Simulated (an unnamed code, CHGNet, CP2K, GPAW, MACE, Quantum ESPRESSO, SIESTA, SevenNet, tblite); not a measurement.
## Quantum ESPRESSO runs on BPO4 (I-4) (96 atoms)

How near does Quantum ESPRESSO come to plane waves for BPO4 (I-4) (96 atoms)?

Main program and level: Quantum ESPRESSO 7.5; the method is named at each step.

The database entry behind the starting cell is an old determination (1934), so it need not match the best structure at ambient conditions.

### 1. Starting point

The cell holds 96 atoms: 16 B, 16 P and 64 O. Cell: a = 8.664 Å, b = 8.664 Å, c = 13.280 Å, α = 90.0°, β = 90.0°, γ = 90.0°. It derives from BPO4 (I-4), repeated 2×2×2. BPO4, space group I-4, structure from the Crystallography Open Database, 2 x 2 x 2 conventional cells; every coordinate displaced by a Gaussian of 0.01 Å. Then every atom was moved at random, 0.02 Å r.m.s. a Cartesian component.

The yardstick, on the same geometry:

* method: Kohn-Sham DFT, PBE, PAW, plane waves (unnamed code); cutoff 420 eV, Γ point, fermi-dirac smearing of 0.05 eV; PAW set soft_2
* r.m.s. force component: 1.301 eV/Å
* longest force: 7.245 eV/Å
* pressure: 9.315 GPa
* gap (highest filled to lowest empty level): 7.163 eV
* SCF cycles: 8
* time: 6.8 s on 8 threads of Arm Neoverse V2, shared host
* CPU time: 48 s

### 2. PBE, sssp-1.3.0-efficiency, 60/480 Ry

Method: Kohn-Sham DFT, PBE, SSSP efficiency 1.3.0 pseudopotentials, plane waves.

The input, pw.in:

```
&control
  calculation = 'scf'
  pseudo_dir = './pseudo'
  outdir = './tmp'
  disk_io = 'none'
  tprnfor = .true.
  tstress = .true.
/
&system
  ibrav = 0
  nat = 96
  ntyp = 3
  ecutwfc = 60
  ecutrho = 480
  nosym = .true.
  occupations = 'smearing'
  smearing = 'fd'
  degauss = 0.003675
/
&electrons
  conv_thr = 4.8e-07
  electron_maxstep = 100
  mixing_beta = 0.4
  mixing_mode = 'plain'
  diagonalization = 'david'
/
ATOMIC_SPECIES
B 10.810 B.upf
P 30.974 P.upf
O 15.999 O.upf
CELL_PARAMETERS angstrom
8.66400 0.00000 0.00000
0.00000 8.66400 0.00000
0.00000 0.00000 13.28000
ATOMIC_POSITIONS crystal
B 0.00222 0.24947 0.12595
B 0.25004 0.99609 0.37240
P 0.99872 0.00021 0.99842
P 0.25491 0.24929 0.25203
O 0.06384 0.12680 0.06492
O 0.43018 0.37182 0.06632
O 0.12705 0.42969 0.43247
O 0.37393 0.06793 0.43820
O 0.32277 0.37652 0.31603
O 0.18287 0.11560 0.31324
O 0.38113 0.18284 0.18733
O 0.12057 0.32502 0.18105
B 0.00034 0.24566 0.62376
B 0.25122 0.00146 0.87364
P 0.99908 0.99876 0.49937
P 0.25531 0.25397 0.74906
O 0.06662 0.12755 0.56213
O 0.42831 0.36712 0.56681
O 0.13046 0.43345 0.93149
O 0.37031 0.07173 0.93573
O 0.32334 0.38216 0.81126
O 0.17929 0.11984 0.81453
O 0.38263 0.18127 0.68625
O 0.11511 0.31720 0.68393
B 0.99915 0.74875 0.12678
B 0.25233 0.49904 0.37507
P 0.99732 0.50190 0.99947
P 0.25027 0.74985 0.24886
O 0.06624 0.62814 0.06474
O 0.43272 0.87283 0.06264
O 0.12544 0.93339 0.43779
O 0.36718 0.56906 0.43199
O 0.31871 0.88521 0.31606
O 0.18404 0.62491 0.31673
O 0.38019 0.68583 0.18676
O 0.11812 0.82176 0.18463
B 0.00055 0.75210 0.62460
B 0.25232 0.50383 0.87581
P 0.00099 0.49959 0.49987
P 0.24839 0.74742 0.74908
O 0.07025 0.63160 0.56433
O 0.43068 0.87225 0.56646
O 0.12574 0.93252 0.93406
O 0.37138 0.56678 0.93216
O 0.31958 0.87776 0.81620
O 0.17657 0.61677 0.81562
O 0.37912 0.67726 0.68686
O 0.11940 0.81889 0.68580
B 0.50202 0.25122 0.12578
B 0.74782 0.99955 0.37521
P 0.50192 0.99895 0.99935
P 0.74560 0.25301 0.25317
O 0.57057 0.12636 0.06672
O 0.93113 0.37352 0.06732
O 0.62940 0.43076 0.43525
O 0.87118 0.07057 0.43422
[... 36 atom lines left out ...]
O 0.81691 0.88275 0.81705
O 0.67784 0.62358 0.81641
O 0.88292 0.68015 0.68548
O 0.61866 0.82122 0.68388
K_POINTS gamma
```

Started as:

```
> OMP_NUM_THREADS=1 mpirun -np 4 pw.x -in pw.in > output.txt
```

The program printed:

```text
Program PWSCF
     gamma-point specific algorithms are used
     one sub-group per band group will be used
     scalapack distributed-memory algorithm (size of sub-group:  2*  2 procs)
     Parallelization info
     sticks:   dense  smooth     PW     G-vecs:    dense   smooth      PW
     Min        2559    1283    319               298649   105585   13164
     Max        2562    1286    322               298654   105592   13174
     Sum       10245    5137   1281              1194611   422355   52669
     bravais-lattice index     =            0
     lattice parameter (alat)  =      16.3726  a.u.
     unit-cell volume          =    6727.1570 (a.u.)^3
     number of atoms/cell      =           96
     number of atomic types    =            3
     number of electrons       =       512.00
     number of Kohn-Sham states=          307
     kinetic-energy cutoff     =      60.0000  Ry
     charge density cutoff     =     480.0000  Ry
     scf convergence threshold =      4.8E-07
     mixing beta               =       0.4000
     number of iterations used =            8  plain     mixing
     Exchange-correlation= SLA  PW   PBX  PBC
                           (   1   4   3   4   0   0   0)
     crystal axes: (cart. coord. in units of alat)
               a(1) = (   1.000000   0.000000   0.000000 )
               a(2) = (   0.000000   1.000000   0.000000 )
               a(3) = (   0.000000   0.000000   1.532779 )
     reciprocal axes: (cart. coord. in units 2 pi/alat)
               b(1) = (  1.000000  0.000000  0.000000 )
               b(2) = (  0.000000  1.000000  0.000000 )
               b(3) = (  0.000000  0.000000  0.652410 )
     PseudoPot. # 1 for B :
     Pseudo is Ultrasoft + core correction, Zval =  3.0
     PseudoPot. # 2 for P :
     Pseudo is Ultrasoft + core correction, Zval =  5.0
     PseudoPot. # 3 for O :
     Pseudo is Projector augmented-wave + core cor, Zval =  6.0
     atomic species   valence    mass     pseudopotential
     B                 3.00    10.81000     B ( 1.00)
     P                 5.00    30.97400     P ( 1.00)
     O                 6.00    15.99900     O ( 1.00)
     No symmetry found
   Cartesian axes
     number of k points=     1  Fermi-Dirac smearing, width (Ry)=  0.0037
                       cart. coord. in units 2pi/alat
        k(    1) = (   0.0000000   0.0000000   0.0000000), wk =   2.0000000
     Dense  grid:   597306 G-vectors     FFT dimensions: ( 120, 120, 180)
     Smooth grid:   211178 G-vectors     FFT dimensions: (  81,  81, 125)
     Initial potential from superposition of free atoms
     starting charge     511.9928, renormalised to     512.0000
     Starting wfcs are  384 randomized atomic wfcs
     Self-consistent Calculation
     iteration #  1     ecut=    60.00 Ry     beta= 0.40
     total energy              =   -2995.82985946 Ry
     estimated scf accuracy    <      18.98057350 Ry
     iteration #  2     ecut=    60.00 Ry     beta= 0.40
     total energy              =   -3000.11426897 Ry
     estimated scf accuracy    <       0.59344546 Ry
     iteration #  3     ecut=    60.00 Ry     beta= 0.40
     total energy              =   -3000.16206380 Ry
     estimated scf accuracy    <       0.30543570 Ry
     iteration #  4     ecut=    60.00 Ry     beta= 0.40
     total energy              =   -3000.20663778 Ry
     estimated scf accuracy    <       0.10010555 Ry
     iteration #  5     ecut=    60.00 Ry     beta= 0.40
     total energy              =   -3000.20774381 Ry
     estimated scf accuracy    <       0.01398138 Ry
     iteration #  6     ecut=    60.00 Ry     beta= 0.40
     total energy              =   -3000.21095839 Ry
     estimated scf accuracy    <       0.00033676 Ry
     iteration #  7     ecut=    60.00 Ry     beta= 0.40
     total energy              =   -3000.21107191 Ry
     estimated scf accuracy    <       0.00003397 Ry
     iteration #  8     ecut=    60.00 Ry     beta= 0.40
     total energy              =   -3000.21108513 Ry
     estimated scf accuracy    <       0.00001550 Ry
     iteration #  9     ecut=    60.00 Ry     beta= 0.40
     total energy              =   -3000.21108590 Ry
     estimated scf accuracy    <       0.00000217 Ry
     iteration # 10     ecut=    60.00 Ry     beta= 0.40
     total energy              =   -3000.21108674 Ry
     estimated scf accuracy    <       0.00000052 Ry
     iteration # 11     ecut=    60.00 Ry     beta= 0.40
     End of self-consistent calculation
          k = 0.0000 0.0000 0.0000 ( 26335 PWs)   bands (ev):
   -18.3798 -18.0288 -17.9453 -17.8425 -17.7954 -17.7416 -17.6467 -17.6047
   -17.5538 -17.4724 -17.4026 -17.3736 -17.2004 -17.1786 -17.1102 -16.9354
   -16.5740 -16.5462 -16.4690 -16.3414 -16.2616 -16.1259 -16.0853 -16.0444
   -15.9363 -15.8980 -15.7915 -15.7602 -15.6951 -15.4955 -15.4293 -15.3723
   -15.3205 -15.3015 -15.2353 -15.2116 -15.1070 -15.0914 -15.0667 -15.0542
   -15.0162 -14.9903 -14.9510 -14.8967 -14.8777 -14.8572 -14.8320 -14.7589
   -14.7418 -14.7369 -14.7235 -14.6968 -14.6775 -14.6463 -14.6083 -14.5967
   -14.5808 -14.5264 -14.5097 -14.4980 -14.3874 -14.3515 -14.2766 -14.2361
    -8.0274  -7.2062  -7.1169  -7.0237  -6.9498  -6.7895  -6.7437  -6.7168
    -6.5976  -6.5491  -6.5242  -6.2410  -5.9396  -5.8930  -5.8057  -5.6417
    -5.6046  -5.4266  -5.3788  -5.2833  -5.0959  -4.5986  -4.5665  -4.4723
    -4.4546  -4.3746  -4.3077  -4.2295  -4.1995  -4.1773  -4.0920  -4.0071
[...]
11.8417  11.9071  11.9409  11.9649  12.0660  12.1437  12.2122  12.2961
    12.3257  12.4010  12.4568  12.5168  12.5320  12.5459  12.5884  12.6221
    12.6618  12.6691  12.7619  12.7670  12.7839  12.8339  12.8585  12.9005
    12.9131  12.9329  12.9721  12.9906  13.0080  13.0406  13.0745  13.1127
    13.1417  13.1664  13.1998  13.2359  13.2500  13.2914  13.3366  13.3966
    13.4506  13.4660  13.5561
     the Fermi energy is     5.8221 ev
!    total energy              =   -3000.21108672 Ry
     estimated scf accuracy    <       0.00000009 Ry
     smearing contrib. (-TS)   =       0.00000000 Ry
     internal energy E=F+TS    =   -3000.21108672 Ry
     The total energy is F=E-TS. E is the sum of the following terms:
     one-electron contribution =   -1084.04478244 Ry
     hartree contribution      =     827.17488887 Ry
     xc contribution           =    -605.69357320 Ry
     ewald contribution        =   -1529.65029941 Ry
     one-center paw contrib.   =    -607.99732054 Ry
     convergence has been achieved in  11 iterations
     Forces acting on atoms (cartesian axes, Ry/au):
     atom    1 type  1   force =    -0.03116306    0.00941518   -0.00882278
     atom    2 type  1   force =    -0.04183624    0.05124341    0.07464094
     atom    3 type  2   force =    -0.05642146   -0.01789798    0.02283236
     atom    4 type  2   force =    -0.13091285    0.00503477   -0.07100941
     atom    5 type  3   force =     0.04315769    0.01938505   -0.00012166
     atom    6 type  3   force =     0.00070850    0.00926486   -0.01820968
     atom    7 type  3   force =     0.02226368   -0.01167002    0.00389537
     atom    8 type  3   force =    -0.18651692    0.08917402   -0.12864972
     atom    9 type  3   force =     0.01883799    0.03284061    0.00943144
     atom   10 type  3   force =    -0.02285579    0.05289995   -0.02280627
     atom   11 type  3   force =     0.02092275   -0.04141013   -0.01621318
     atom   12 type  3   force =     0.10807690   -0.02625148    0.10480369
[...]
atom   92 type  3   force =    -0.04211331    0.04993094   -0.01493456
     atom   93 type  3   force =     0.05340346   -0.11288228   -0.10007088
     atom   94 type  3   force =     0.00503201    0.02283390   -0.03628772
     atom   95 type  3   force =    -0.02883234   -0.01251469    0.02867601
     atom   96 type  3   force =     0.07682222    0.00117598    0.06450576
     Total force =     0.854813     Total SCF correction =     0.000652
     Computing stress (Cartesian axis) and pressure
          total   stress  (Ry/bohr**3)                   (kbar)     P=       96.21
   0.00069379  -0.00003709   0.00001819          102.06       -5.46        2.68
  -0.00003709   0.00065558   0.00012116           -5.46       96.44       17.82
   0.00001819   0.00012116   0.00061278            2.68       17.82       90.14
     Message from routine punch:
     Nothing written, as per user request (disk_io='none')
```

Hardware: 4 MPI ranks of Arm Neoverse V2, shared host.

Banners, paths, timers and routine set-up lines are dropped from the logs unmarked, and long logs keep their key lines alone; longer cuts are marked.

Numbers from this run, and their distance from the reference:

| Property | Result |
| --- | --- |
| r.m.s. force component | 1.295 eV/Å |
| r.m.s. difference of force components | 88.6 meV/Å |
| longest difference of force vectors | 338.7 meV/Å |
| force difference over r.m.s. force | 6.813 % |
| slope of forces against the reference's | 0.9935 |
| correlation of force components | 0.9977 |
| gap (highest filled to lowest empty level) | 7.168 eV |
| gap difference | 0.0055 eV |
| pressure | 9.621 GPa |
| pressure difference | 0.306 GPa |

Length of the force difference by element (eV/Å):

| element | atoms | mean | most |
| --- | --- | --- | --- |
| B | 16 | 0.012 | 0.025 |
| O | 64 | 0.18 | 0.34 |
| P | 16 | 0.071 | 0.19 |

Levels nearest the highest filled one (eV from it): -0.33, -0.29, -0.27, -0.25, -0.23, -0.22, -0.17, -0.15, -0.11, -0.10, -0.06, 0.00, 7.17, 8.06, 8.20, 8.24, 8.30, 8.37, 8.45, 8.49, 8.54, 8.60, 8.63, 8.66.

A closer look about B38, picked at random: 9 atoms, nearest first, numbered in the order of the input, with positions taken from that point.

| atom | x | y | z | distance (Å) | bonds | Fx | Fy | Fz (eV/Å) |
| --- | --- | --- | --- | --- | --- | --- | --- | --- |
| B38 | 0.00 | 0.00 | 0.00 | 0.00 | 4 | -0.51 | -1.09 | -0.64 |
| O44 | 1.03 | 0.55 | 0.75 | 1.39 | 2 | 2.56 | 0.68 | 2.41 |
| O46 | -0.66 | 0.98 | -0.80 | 1.42 | 2 | -0.09 | 1.80 | -1.61 |
| O19 | -1.06 | -0.61 | 0.74 | 1.43 | 2 | -1.59 | -0.66 | 1.98 |
| O21 | 0.62 | -1.05 | -0.86 | 1.49 | 2 | 0.51 | 0.64 | 0.32 |
| P40 | -0.03 | 2.11 | -1.68 | 2.70 | 4 | 0.13 | 0.21 | 1.77 |
| P16 | 0.03 | -2.16 | -1.68 | 2.74 | 4 | -3.27 | -1.49 | -0.12 |
| P27 | -2.21 | -0.02 | 1.64 | 2.75 | 4 | 2.24 | -2.19 | -0.18 |
| P75 | 2.19 | -0.03 | 1.69 | 2.77 | 4 | -2.53 | -1.11 | -3.33 |

Forces lie 6.8 % from the reference's.

The difference per atom is largest on O (0.18 eV/Å on average, against 0.071 on P).

### 3. What came out

```
force difference from the reference : QE PBE, sssp-1.3.0-efficiency, 60/480 Ry, 6.8 %
```

**Reading.** PBE on plane waves or a grid with other potentials, cutoffs or grids differs from the reference by 6.8 % (QE PBE, sssp-1.3.0-efficiency, 60/480 Ry) of the r.m.s. force; potentials, valence shells or grid differ, and the table alone doesn't part them (QE's 60 Ry are 816 eV, against the reference's 420 eV). PBE gaps agree with the reference's 7.16 eV within 0.006 eV. These are spacings on the run's k-points, which needn't hold the band edges. In our tests on small cells the SSSP efficiency potentials stood apart from two norm-conserving sets, for C–F bonds most and for P–O bonds less, so differences between them and other runs here needn't be the other run's error. The published positions, changed by the recipe (random displacements or longer bonds to H), lie far from the minimum at this level of theory. The reference's pressure of 9.3 GPa belongs to a cell and atoms that aren't relaxed at this level. The electronic-structure runs sample only Γ, in a cell whose shortest periodic width is 9 Å.

[Also dropped from logs without a mark: logging warnings of Python, and SIESTA's first energy breakdown and zero terms.]

[Logs are printed without paths, hosts, clocks, repeated set-up lines and the standing remarks that a program may print on its own settings, such as how far it seeks lower states.]

[Hosts, paths, dates, database ids (printed as entryN), source tags and the programs' standing remarks are cut or masked in the printed files.]
